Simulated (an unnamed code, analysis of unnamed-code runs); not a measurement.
# V_Li in LiCl (Fm-3m), charge 0

How does the lattice of LiCl (Fm-3m) respond to V_Li at charge 0, and which states lie at the filling edge? The model is a cell of 54 host atoms with 1 Li taken out.

Program: the unnamed code. Level of theory: plane-wave PAW DFT, PBE; relaxation and single points of a defect supercell. Results are calculated unless marked as measured.

### Step 1. The starting structure

The cell holds 53 atoms: 26 Li and 27 Cl. Cell: a = 10.923 Å, b = 10.923 Å, c = 10.923 Å, α = 60.0°, β = 60.0°, γ = 60.0°. It derives from LiCl (space group Fm-3m). Nearest the centre at fractional (0.667, 0.667, 0.333): Cl28 at 2.57 Å, Cl32 at 2.57 Å, Cl44 at 2.57 Å, Cl34 at 2.57 Å, Cl46 at 2.57 Å, Cl50 at 2.57 Å, Li45 at 3.64 Å, Li47 at 3.64 Å.

Known beforehand: the electronic dielectric constant, 3.15, and the static one, 9.35, computed on the host (DFPT, PBEsol, on the LDA cell), and a cell off the functional's own equilibrium shifts the ionic part.

The cell's shortest repeat is 10.9 Å.

Spin is on, and the cell's moment is fixed at 1 μB.

### Step 2. Relaxation, PBE

Random displacements of about 0.05 Å break the site symmetry at the start, so that the relaxation can reach a distorted minimum if there is one. Forces are taken at the zone centre alone. The electron count is odd, so at least one spin is unpaired; this run locks the moment at 1 μB.

q0_M1.relax_smeared/input.yaml

```yaml
crystal:
  lattice:
    - [0.0, 7.72382158, 7.72382158]
    - [7.72382158, 0.0, 7.72382158]
    - [7.72382158, 7.72382158, 0.0]
  atoms:
    - { symbol: Li, position: [0.0, 0.0, 0.0] }
    - { symbol: Cl, position: [0.16666667, 0.16666667, 0.16666667] }
    - { symbol: Li, position: [0.0, 0.0, 0.33333333] }
    - { symbol: Cl, position: [0.16666667, 0.16666667, 0.5] }
    - { symbol: Li, position: [0.0, 0.0, 0.66666667] }
    - { symbol: Cl, position: [0.16666667, 0.16666667, 0.83333333] }
    - { symbol: Li, position: [0.0, 0.33333333, 0.0] }
    - { symbol: Cl, position: [0.16666667, 0.5, 0.16666667] }
    - { symbol: Li, position: [0.0, 0.33333333, 0.33333333] }
    - { symbol: Cl, position: [0.16666667, 0.5, 0.5] }
    - { symbol: Li, position: [0.0, 0.33333333, 0.66666667] }
    - { symbol: Cl, position: [0.16666667, 0.5, 0.83333333] }
    - { symbol: Li, position: [0.0, 0.66666667, 0.0] }
    - { symbol: Cl, position: [0.16666667, 0.83333333, 0.16666667] }
    - { symbol: Li, position: [0.0, 0.66666667, 0.33333333] }
    - { symbol: Cl, position: [0.16666667, 0.83333333, 0.5] }
    - { symbol: Li, position: [0.0, 0.66666667, 0.66666667] }
    - { symbol: Cl, position: [0.16666667, 0.83333333, 0.83333333] }
    - { symbol: Li, position: [0.33333333, 0.0, 0.0] }
    - { symbol: Cl, position: [0.5, 0.16666667, 0.16666667] }
    - { symbol: Li, position: [0.33333333, 0.0, 0.33333333] }
    - { symbol: Cl, position: [0.5, 0.16666667, 0.5] }
    - { symbol: Li, position: [0.33333333, 0.0, 0.66666667] }
    - { symbol: Cl, position: [0.5, 0.16666667, 0.83333333] }
    - { symbol: Li, position: [0.33333333, 0.33333333, 0.0] }
    - { symbol: Cl, position: [0.5, 0.5, 0.16666667] }
    - { symbol: Li, position: [0.33333333, 0.33333333, 0.33333333] }
    - { symbol: Cl, position: [0.5, 0.5, 0.5] }
    - { symbol: Li, position: [0.33333333, 0.33333333, 0.66666667] }
    - { symbol: Cl, position: [0.5, 0.5, 0.83333333] }
    - { symbol: Li, position: [0.33333333, 0.66666667, 0.0] }
    - { symbol: Cl, position: [0.5, 0.83333333, 0.16666667] }
    - { symbol: Li, position: [0.33333333, 0.66666667, 0.33333333] }
    - { symbol: Cl, position: [0.5, 0.83333333, 0.5] }
    - { symbol: Li, position: [0.33333333, 0.66666667, 0.66666667] }
    - { symbol: Cl, position: [0.5, 0.83333333, 0.83333333] }
    - { symbol: Li, position: [0.66666667, 0.0, 0.0] }
    - { symbol: Cl, position: [0.83333333, 0.16666667, 0.16666667] }
    - { symbol: Li, position: [0.66666667, 0.0, 0.33333333] }
    - { symbol: Cl, position: [0.83333333, 0.16666667, 0.5] }
    - { symbol: Li, position: [0.66666667, 0.0, 0.66666667] }
    - { symbol: Cl, position: [0.83333333, 0.16666667, 0.83333333] }
    - { symbol: Li, position: [0.66666667, 0.33333333, 0.0] }
    - { symbol: Cl, position: [0.83333333, 0.5, 0.16666667] }
    - { symbol: Li, position: [0.66666667, 0.33333333, 0.33333333] }
    - { symbol: Cl, position: [0.83333333, 0.5, 0.5] }
    - { symbol: Li, position: [0.66666667, 0.33333333, 0.66666667] }
    - { symbol: Cl, position: [0.83333333, 0.5, 0.83333333] }
    - { symbol: Li, position: [0.66666667, 0.66666667, 0.0] }
    - { symbol: Cl, position: [0.83333333, 0.83333333, 0.16666667] }
    - { symbol: Cl, position: [0.83333333, 0.83333333, 0.5] }
    - { symbol: Li, position: [0.66666667, 0.66666667, 0.66666667] }
    - { symbol: Cl, position: [0.83333333, 0.83333333, 0.83333333] }
  host:
    repeats: [3, 3, 3]
    atoms:
      - { symbol: Li, position: [0.0, 0.0, 0.0] }
      - { symbol: Cl, position: [0.5, 0.5, 0.5] }
basis:
  ecutwfc: 420
  xc_grid: 2
hamiltonian:
  xc: pbe
  pseudopotentials: { kind: paw, paw: { folder: soft_1 } }
kpoints:
  mp_grid: { grid: [1, 1, 1] }
magnetization:
  spin_polarized: true
  initial_magnetization: 1
  spin_locking: { lock_magnetization: hard }
scf:
  occupations: { method: fermi_dirac, width: 0.01 }
  max_iter: 60
output:
  forces: true
  charged_corrections:
    epsilon: 3.15
    static_epsilon: 9.35
    defect_position: [0.666667, 0.666667, 0.333333]
relax:
  f_tol: 0.01
  max_steps: 80
  random_displacement: { amplitude: 0.05, seed: 8037 }
checkpoint:
  write: "../q0_M1.relax_smeared.run"
  compress: false
  write_wavefunctions: true
  write_every: 100000
```

Started as:

```
dft run input.yaml --threads 4 --pin off --max-ram 7536MiB --backend cpu --events-out ev --progress --plain --runs-dir out
```

Numbers of over 12 decimals in the logs are rounded to 6 here.

What it wrote:

```text
[... repeated set-up lines and file paths are left out, and long positions are rounded to six places ...]
Engine: dft, aarch64-unknown-linux-gnu
Pseudopotentials: kind: paw
Pseudopotential: Li, paw, valence charge 3, recommended cutoff 420 eV (normal), soft_1/Li.paw
Pseudopotential: Cl, paw, valence charge 7, recommended cutoff 420 eV (normal), soft_1/Cl.paw
Functional definition: PBE
  parameter kappa = 0.804
  parameter beta = 0.066725
  exchange = pbe_x(kappa = kappa, mu = beta*pi^2/3)
  correlation = pbe_c(beta = beta)
Crystal: 53 atoms, lattice volume = 921.567 Å³
Basis set: ecut = 420 eV, 18053 PW (Γ), exchange–correlation on 150×150×150 points (8 copies of the dense FFT grid, shifted against one another)
Bands: 187, of which v1, the nominal top of the filled ones, is band 134 counted from 1 (133 counted from 0)
Symmetry: 1 space group operations
k-points: 1
Non-local potential: Li, projectors of the file, l = 0: 3, l = 1: 2, l = 2: 1
Non-local potential: Cl, projectors of the file, l = 0: 2, l = 1: 2, l = 2: 1
PAW form: soft (Blöchl's): semilocal exchange-correlation on the pseudo side does not see the compensation charge
PAW one-centre angular grid: Li, 110 points (default); XC on 96 Gauss nodes
PAW one-centre angular grid: Cl, 110 points (default); XC on 64 Gauss nodes
Initial density: superposition of atomic densities (chi_scale 0.1, normalization cell, long waves kept (reshape's long-wave potential 0.18 eV rms))
Starting moments: Σ|m| = 1 μB on 53 of 53 sites
Initial wavefunctions: pseudopotential atomic-orbital guess
Functional: x = pbe(κ = 0.804, μ = 0.219515), c = pbe(β = 0.066725)
iter 1 solved again at ethr=2.80e-3 eV; its pass at ethr=3.10e-3 eV (dr2=7.48e0 eV) is discarded
SCF iter   1: F=—  HF=-34560.405216 eV  |F-HF|=—  |Δ(HF+E_count)|=         —  Δρ=1.68e-2 (↑1.30e-2 ↓1.68e-2)  dr2=7.52e0  dr2_m=9.42e-2  M=1.000 μB ∫|m|=1.010 μB  β_m=0.30  ethr=2.80e-3  ⟨swp⟩=14.0  Hψ=4559  notcnv=0  defer=25
preconditioner: auto → Kerker (q_TF=auto, 2.219 Å⁻¹)  [metal: Δε(μ)=0.013 eV  Ē_g=12.399 eV  σ=0.010 eV  W_gap=0.31  n_scr=168 (ndim 8)  ℏωp=17.9 eV  f_vac=0.000  D(μ)=45.41/eV (n_scr^D=410)]
spin=Collinear: Kerker preconditioning applied to the charge; magnetization (m = ρ↑ − ρ↓) channel mixes plain (no charge-response kernel on spin).
SCF iter   2: F=—  HF=-34560.801017 eV  |F-HF|=—  |Δ(HF+E_count)|=   3.96e-1  Δρ=1.28e-2 (↑1.00e-2 ↓1.28e-2)  dr2=4.78e0  dr2_m=5.67e-2  M=1.000 μB ∫|m|=1.012 μB  β_m=0.65  ethr=2.80e-3  ⟨swp⟩=2.0  Hψ=434  notcnv=0  defer=76
SCF iter   3: F=—  HF=-34561.279987 eV  |F-HF|=—  |Δ(HF+E_count)|=   4.79e-1  Δρ=1.28e-2 (↑3.92e-3 ↓1.28e-2)  dr2=4.66e0  dr2_m=2.61e-1  M=1.000 μB ∫|m|=1.094 μB  β_m=0.58  ethr=1.79e-3  ⟨swp⟩=3.0  Hψ=537  notcnv=0  defer=76
SCF iter   4: F=—  HF=-34560.902922 eV  |F-HF|=—  |Δ(HF+E_count)|=   3.77e-1  Δρ=1.03e-2 (↑1.52e-3 ↓1.03e-2)  dr2=2.85e0  dr2_m=2.02e-1  M=1.000 μB ∫|m|=1.108 μB  β_m=0.48  ethr=1.74e-3  ⟨swp⟩=2.0  Hψ=451  notcnv=0  defer=88
SCF iter   5: F=—  HF=-34560.717586 eV  |F-HF|=—  |Δ(HF+E_count)|=   1.85e-1  Δρ=8.22e-3 (↑1.39e-3 ↓8.22e-3)  dr2=1.79e0  dr2_m=1.28e-1  M=1.000 μB ∫|m|=1.082 μB  β_m=0.53  ethr=1.07e-3  ⟨swp⟩=1.5  Hψ=289  notcnv=0  defer=88
SCF iter   6: F=—  HF=-34560.580014 eV  |F-HF|=—  |Δ(HF+E_count)|=   1.38e-1  Δρ=6.76e-3 (↑9.29e-4 ↓6.76e-3)  dr2=1.07e0  dr2_m=9.53e-2  M=1.000 μB ∫|m|=1.065 μB  β_m=0.77  ethr=6.70e-4  ⟨swp⟩=2.5  Hψ=380  notcnv=0  defer=88
SCF iter   7: F=—  HF=-34560.563051 eV  |F-HF|=—  |Δ(HF+E_count)|=   1.70e-2  Δρ=4.97e-3 (↑7.70e-4 ↓4.97e-3)  dr2=6.13e-1  dr2_m=4.80e-2  M=1.000 μB ∫|m|=1.045 μB  β_m=0.67  ethr=4.00e-4  ⟨swp⟩=1.5  Hψ=376  notcnv=0  defer=88
SCF iter   8: F=—  HF=-34560.573940 eV  |F-HF|=—  |Δ(HF+E_count)|=   1.09e-2  Δρ=4.88e-3 (↑3.92e-4 ↓4.88e-3)  dr2=5.67e-1  dr2_m=4.94e-2  M=1.000 μB ∫|m|=1.054 μB  β_m=0.72  ethr=2.30e-4  ⟨swp⟩=2.0  Hψ=318  notcnv=0  defer=88
SCF iter   9: F=—  HF=-34560.568743 eV  |F-HF|=—  |Δ(HF+E_count)|=   5.20e-3  Δρ=4.22e-3 (↑3.72e-4 ↓4.22e-3)  dr2=3.38e-1  dr2_m=3.55e-2  M=1.000 μB ∫|m|=1.045 μB  β_m=0.52  ethr=2.12e-4  ⟨swp⟩=1.5  Hψ=287  notcnv=0  defer=88
SCF iter  10: F=—  HF=-34560.552864 eV  |F-HF|=—  |Δ(HF+E_count)|=   1.59e-2  Δρ=3.73e-3 (↑1.99e-4 ↓3.73e-3)  dr2=3.53e-1  dr2_m=2.92e-2  M=1.000 μB ∫|m|=1.038 μB  β_m=0.53  ethr=1.26e-4  ⟨swp⟩=2.0  Hψ=386  notcnv=0  defer=88
SCF iter  11: F=—  HF=-34560.547041 eV  |F-HF|=—  |Δ(HF+E_count)|=   5.82e-3  Δρ=2.69e-3 (↑2.27e-4 ↓2.69e-3)  dr2=1.87e-1  dr2_m=1.48e-2  M=1.000 μB ∫|m|=1.032 μB  β_m=0.45  ethr=1.26e-4  ⟨swp⟩=1.5  Hψ=299  notcnv=0  defer=88
SCF iter  12: F=—  HF=-34560.546352 eV  |F-HF|=—  |Δ(HF+E_count)|=   6.89e-4  Δρ=2.04e-3 (↑1.67e-4 ↓2.04e-3)  dr2=9.97e-2  dr2_m=8.43e-3  M=1.000 μB ∫|m|=1.030 μB  β_m=0.42  ethr=7.02e-5  ⟨swp⟩=2.0  Hψ=288  notcnv=0  defer=88
SCF iter  13: F=—  HF=-34560.542030 eV  |F-HF|=—  |Δ(HF+E_count)|=   4.32e-3  Δρ=1.20e-3 (↑9.19e-5 ↓1.20e-3)  dr2=3.65e-2  dr2_m=2.96e-3  M=1.000 μB ∫|m|=1.028 μB  β_m=0.53  ethr=3.73e-5  ⟨swp⟩=1.0  Hψ=286  notcnv=0  defer=88
SCF iter  14: F=—  HF=-34560.540652 eV  |F-HF|=—  |Δ(HF+E_count)|=   1.38e-3  Δρ=4.31e-4 (↑6.65e-5 ↓4.31e-4)  dr2=4.07e-3  dr2_m=4.08e-4  M=1.000 μB ∫|m|=1.027 μB  β_m=0.48  ethr=1.37e-5  ⟨swp⟩=1.0  Hψ=286  notcnv=0  defer=88
SCF iter  15: F=—  HF=-34560.540830 eV  |F-HF|=—  |Δ(HF+E_count)|=   1.78e-4  Δρ=6.25e-4 (↑4.74e-5 ↓6.25e-4)  dr2=8.06e-3  dr2_m=8.00e-4  M=1.000 μB ∫|m|=1.028 μB  β_m=0.39  ethr=1.52e-6  ⟨swp⟩=2.0  Hψ=380  notcnv=0  defer=88
SCF iter  16: F=—  HF=-34560.540520 eV  |F-HF|=—  |Δ(HF+E_count)|=   3.10e-4  Δρ=1.86e-4 (↑2.90e-5 ↓1.86e-4)  dr2=6.87e-4  dr2_m=7.04e-5  M=1.000 μB ∫|m|=1.028 μB  β_m=0.49  ethr=1.52e-6  ⟨swp⟩=1.0  Hψ=286  notcnv=0  defer=88
SCF iter  17: F=—  HF=-34560.540322 eV  |F-HF|=—  |Δ(HF+E_count)|=   1.98e-4  Δρ=8.50e-5 (↑1.51e-5 ↓8.50e-5)  dr2=1.74e-4  dr2_m=1.56e-5  M=1.000 μB ∫|m|=1.028 μB  β_m=0.43  ethr=2.57e-7  ⟨swp⟩=1.5  Hψ=375  notcnv=0  defer=88
SCF iter  18: F=—  HF=-34560.540324 eV  |F-HF|=—  |Δ(HF+E_count)|=   1.49e-6  Δρ=6.31e-5 (↑8.27e-6 ↓6.31e-5)  dr2=1.05e-4  dr2_m=8.45e-6  M=1.000 μB ∫|m|=1.028 μB  β_m=0.30  ethr=6.50e-8  ⟨swp⟩=1.0  Hψ=286  notcnv=0  defer=88
SCF iter  19: F=—  HF=-34560.540321 eV  |F-HF|=—  |Δ(HF+E_count)|=   3.04e-6  Δρ=2.10e-5 (↑7.11e-6 ↓2.10e-5)  dr2=9.88e-6  dr2_m=9.26e-7  M=1.000 μB ∫|m|=1.028 μB  β_m=0.46  ethr=3.95e-8  ⟨swp⟩=1.0  Hψ=286  notcnv=0  defer=88
SCF iter  20: F=—  HF=-34560.540320 eV  |F-HF|=—  |Δ(HF+E_count)|=   1.70e-7  Δρ=1.03e-5 (↑3.65e-6 ↓1.03e-5)  dr2=2.26e-6  dr2_m=2.80e-7  M=1.000 μB ∫|m|=1.028 μB  β_m=0.51  ethr=9.36e-10  ⟨swp⟩=3.0  Hψ=1009  notcnv=0
[...]
SCF 1 converged in 23 iterations: F = -34560.540320 eV  dr2 = 5.87e-8
  greatest PAW one-centre occupation: 1.000 electrons in one spin orbital (limit 2), on the Li atom at site 18 (counted from 0), in its partial waves of l = 0
relax step   1: F+E_penalty+E_count = -34560.54032048 eV  Δ(F+E_penalty+E_count) = +0.000e0 eV  max|allowed force component| = 3.529e-1 eV/Å  Δτ_max = 0.0000 Å  (23 SCF iters, dr2 threshold 2.50e-6 eV, accepted)
[... the SCF cycles and remarks between the steps are left out from here to the last step ...]
relax step   2: F+E_penalty+E_count = -34560.73812422 eV  Δ(F+E_penalty+E_count) = -1.978e-1 eV  max|allowed force component| = 1.380e-1 eV/Å  Δτ_max = 0.1944 Å  (13 SCF iters, dr2 threshold 7.78e-6 eV, accepted)
relax step   3: F+E_penalty+E_count = -34560.82275091 eV  Δ(F+E_penalty+E_count) = -8.463e-2 eV  max|allowed force component| = 3.036e-2 eV/Å  Δτ_max = 0.0870 Å  (12 SCF iters, dr2 threshold 1.19e-6 eV, accepted)
SCF iter   1: F=—  HF=-34560.824140 eV  |F-HF|=—  |Δ(HF+E_count)|=         —  Δρ=5.86e-4 (↑3.46e-4 ↓5.86e-4)  dr2=9.52e-3  dr2_m=3.86e-4  M=1.000 μB ∫|m|=1.026 μB  β_m=0.30  ethr=1.75e-5  ⟨swp⟩=6.0  Hψ=958  notcnv=0  defer=88
SCF iter   2: F=—  HF=-34560.824360 eV  |F-HF|=—  |Δ(HF+E_count)|=   2.20e-4  Δρ=4.18e-4 (↑2.46e-4 ↓4.18e-4)  dr2=4.92e-3  dr2_m=1.61e-4  M=1.000 μB ∫|m|=1.026 μB  β_m=0.30  ethr=3.57e-6  ⟨swp⟩=1.0  Hψ=432  notcnv=0  defer=88
SCF iter   3: F=—  HF=-34560.824408 eV  |F-HF|=—  |Δ(HF+E_count)|=   4.80e-5  Δρ=2.67e-4 (↑1.87e-4 ↓2.67e-4)  dr2=1.79e-3  dr2_m=4.84e-5  M=1.000 μB ∫|m|=1.026 μB  β_m=0.37  ethr=1.84e-6  ⟨swp⟩=2.0  Hψ=288  notcnv=0  defer=88
SCF iter   4: F=—  HF=-34560.824700 eV  |F-HF|=—  |Δ(HF+E_count)|=   2.92e-4  Δρ=1.18e-4 (↑8.47e-5 ↓1.18e-4)  dr2=3.03e-4  dr2_m=8.92e-6  M=1.000 μB ∫|m|=1.025 μB  β_m=0.38  ethr=6.71e-7  ⟨swp⟩=2.5  Hψ=404  notcnv=0  defer=88
SCF iter   5: F=—  HF=-34560.824789 eV  |F-HF|=—  |Δ(HF+E_count)|=   8.92e-5  Δρ=4.08e-5 (↑3.17e-5 ↓4.08e-5)  dr2=4.59e-5  dr2_m=1.01e-6  M=1.000 μB ∫|m|=1.025 μB  β_m=0.56  ethr=1.14e-7  ⟨swp⟩=2.0  Hψ=365  notcnv=0  defer=88
SCF iter   6: F=—  HF=-34560.824639 eV  |F-HF|=—  |Δ(HF+E_count)|=   1.50e-4  Δρ=6.51e-5 (↑9.33e-6 ↓6.51e-5)  dr2=1.45e-4  dr2_m=7.98e-6  M=1.000 μB ∫|m|=1.025 μB  β_m=0.41  ethr=1.72e-8  ⟨swp⟩=2.0  Hψ=454  notcnv=0  defer=88  recentre
SCF iter   7: F=—  HF=-34560.824629 eV  |F-HF|=—  |Δ(HF+E_count)|=   9.10e-6  Δρ=6.77e-6 (↑5.56e-6 ↓6.77e-6)  dr2=1.48e-6  dr2_m=4.43e-8  M=1.000 μB ∫|m|=1.025 μB  β_m=0.47  ethr=1.72e-8  ⟨swp⟩=2.0  Hψ=303  notcnv=0  defer=88
SCF iter   8: F=—  HF=-34560.824630 eV  |F-HF|=—  |Δ(HF+E_count)|=   1.22e-7  Δρ=3.92e-6 (↑3.12e-6 ↓3.92e-6)  dr2=2.98e-7  dr2_m=1.13e-8  M=1.000 μB ∫|m|=1.025 μB  β_m=0.70  ethr=5.56e-10  ⟨swp⟩=2.0  Hψ=446  notcnv=0  defer=88
SCF iter   9: F=—  HF=-34560.824630 eV  |F-HF|=—  |Δ(HF+E_count)|=   3.77e-7  Δρ=4.69e-6 (↑1.05e-6 ↓4.69e-6)  dr2=6.97e-7  dr2_m=3.96e-8  M=1.000 μB ∫|m|=1.025 μB  β_m=0.55  ethr=3.75e-11  ⟨swp⟩=4.0  Hψ=1080  notcnv=0  recentre
SCF iter  10: F=—  HF=-34560.824630 eV  |F-HF|=—  |Δ(HF+E_count)|=   1.79e-8  Δρ=2.36e-6 (↑6.00e-7 ↓2.36e-6)  dr2=1.92e-7  dr2_m=1.02e-8  M=1.000 μB ∫|m|=1.025 μB  β_m=0.43  ethr=1.12e-10  ⟨swp⟩=2.0  Hψ=396  notcnv=0  defer=88
SCF iter  11: F=-34560.824630 eV  HF=-34560.824630 eV  |F-HF|=1.85e-9  |Δ(HF+E_count)|=   8.88e-9  Δρ=4.99e-7 (↑3.46e-7 ↓4.99e-7)  dr2=8.23e-9  dr2_m=2.91e-10  M=1.000 μB ∫|m|=1.025 μB  ethr=3.75e-11  ⟨swp⟩=3.0  Hψ=814  notcnv=0
SCF 4 converged in 11 iterations: F = -34560.824630 eV  dr2 = 8.23e-9
relax step   4: F+E_penalty+E_count = -34560.82462993 eV  Δ(F+E_penalty+E_count) = -1.879e-3 eV  max|allowed force component| = 5.007e-3 eV/Å  Δτ_max = 0.0150 Å  (11 SCF iters, accepted)
NSCF: frozen V_eff on 1 k-points
the band table was solved once a step of the walk had ended and its energy, with any forces and stress, was formed, with the checks that follow a solve (2127 applications of the Hamiltonian). They found nothing against the state; [...]
SCF converged after 11 iterations
Stability checked in part: among states of this total moment the steps that led to this state did not find it unstable. No probe was made; neither looks for a lower state of another moment (fixed_total_moment; see scf.lower_state_search)
Magnetization: 1.0000 μB (134.0000 up, 133.0000 down)
Absolute magnetization: 1.0255 μB (∫|ρ↑−ρ↓|, with the PAW one-centre terms)
Spin contamination: 0.0001 ħ² per cell (⟨S²⟩ above its minimum at these occupations)
Per-site moments (μB) at R_I (Å): [(0.000580483, 1.018888), (0.025434, 1.057062), (0.00022766, 1.056738), [... 50 left out ...]
Free energy (F): -34560.824630 eV
Harris-Foulkes:  -34560.824630 eV  (|F-HF|=1.85e-9)
Internal energy: -34560.805226 eV  (E = F + TS)
E sigma→0 (E₀):  -34560.814928 eV
Entropy (-TS):   -0.019404 eV (-0.366 meV/atom)
Fermi energy:    1.556091 (↑ 4.655991, ↓ 1.556091) eV
--- Per-component energies (eV) ---
  E_band       = -2755.983811
  E_kinetic    = 4574.309610
  E_local      = -8946.915124  (includes V_loc(G=0)·N_el)
  E_nonlocal   = 330.129287
  E_hartree    = 2649.241793
  E_xc         = -3156.553402
  E_vxc        = -3474.654918  (∫ρ·V_xc dr)
  E_paw        = -18425.515131  (= ΣΔE_a)
  E_vpaw       = -537.345431  (= ΣTr[D̂ρ^β])
  E_aug_tail   = 0.009322  (compensation charges beyond the density's cutoff)
  E_ewald      = -11585.511581
  E_smearing   = -0.019404  (= −TS)
  E_closure    = -0.000000  (closes the sum)
  Σ components = -34560.824630   (vs F -34560.824630, Δ=0.00e0)
--- Forces (eV/Å), atoms counted from 1 ---
  atom   1  Li     0.00057255     0.00017327    -0.00000567
  atom   2  Cl    -0.00258232    -0.00244448    -0.00072303
  [... 25 atoms left out ...]
  atom  28  Cl    -0.00109575    -0.00112153    -0.00044790
  [... 3 atoms left out ...]
  atom  32  Cl     0.00037083    -0.00026977    -0.00029065
  atom  33  Li     0.00049333    -0.00024192    -0.00272208
  atom  34  Cl    -0.00010196     0.00058258    -0.00004728
  atom  35  Li     0.00094013     0.00019975    -0.00354612
  [... 8 atoms left out ...]
  atom  44  Cl    -0.00014612     0.00010447    -0.00046494
  atom  45  Li    -0.00205163     0.00042431    -0.00298319
  atom  46  Cl     0.00129145     0.00027814    -0.00000466
  atom  47  Li     0.00058089     0.00128008    -0.00339841
  [... 2 atoms left out ...]
  atom  50  Cl    -0.00134165    -0.00017355    -0.00145068
  [... 3 atoms left out ...]
  max |Σ_I F_I| component: 1.36e-5 eV/Å
--- Band table (eV) ---
  k-point 0 ↑: bands = ["-42.1382", "-42.1381", "-42.1376", "-42.1375", [... 179 left out ...] "11.8931", "11.9007", "11.9012", "11.9015"]
  k-point 0 ↓: bands = ["-42.1383", "-42.1382", "-42.1377", "-42.1376", [... 179 left out ...] "11.9117", "11.9133", "11.9138", "11.9140"]
--- Relaxed structure (4 steps of the walk, 4 accepted, 0 SCFs on fresh bases) ---
  F+E_penalty+E_count = -34560.82462993 eV   max|allowed force component| = 5.007e-3 eV/Å
  atoms:
    - { symbol: Li, position: [-0.000511, -0.000349, 0.000419] }
    - { symbol: Cl, position: [0.166560, 0.166826, 0.167249] }
    [... 25 atoms left out ...]
    - { symbol: Cl, position: [0.493644, 0.493983, 0.506249] }
    [... 3 atoms left out ...]
    - { symbol: Cl, position: [0.493721, 0.839760, 0.160354] }
    - { symbol: Li, position: [0.339604, 0.667003, 0.333102] }
    - { symbol: Cl, position: [0.493679, 0.839759, 0.506216] }
    - { symbol: Li, position: [0.339716, 0.667030, 0.660153] }
    [... 8 atoms left out ...]
    - { symbol: Cl, position: [0.839526, 0.493990, 0.160348] }
    - { symbol: Li, position: [0.666605, 0.340053, 0.333217] }
    - { symbol: Cl, position: [0.839552, 0.493907, 0.506183] }
    - { symbol: Li, position: [0.666752, 0.340009, 0.660090] }
    [... 2 atoms left out ...]
    - { symbol: Cl, position: [0.839566, 0.839779, 0.160426] }
    [... 3 atoms left out ...]
```

Elapsed: 53 s, on 4 threads of Arm Neoverse V1, shared host; peak memory 1.4 GiB; 3.4 min of CPU time.

(Continued in part 2 of 2.)

[Logs are printed without paths, hosts, clocks, repeated set-up lines and the standing remarks that a program may print on its own settings, such as how far it seeks lower states.]

[Hosts, paths, dates, database ids (printed as entryN), source tags and the programs' standing remarks are cut or masked in the printed files.]

[A defect's name tells the site on which it was built; relaxed atoms can leave that site.]

[For some hosts the program warned that the k-mesh of the response run may be too coarse for force constants and the static dielectric constant; such warnings are not shown here.]
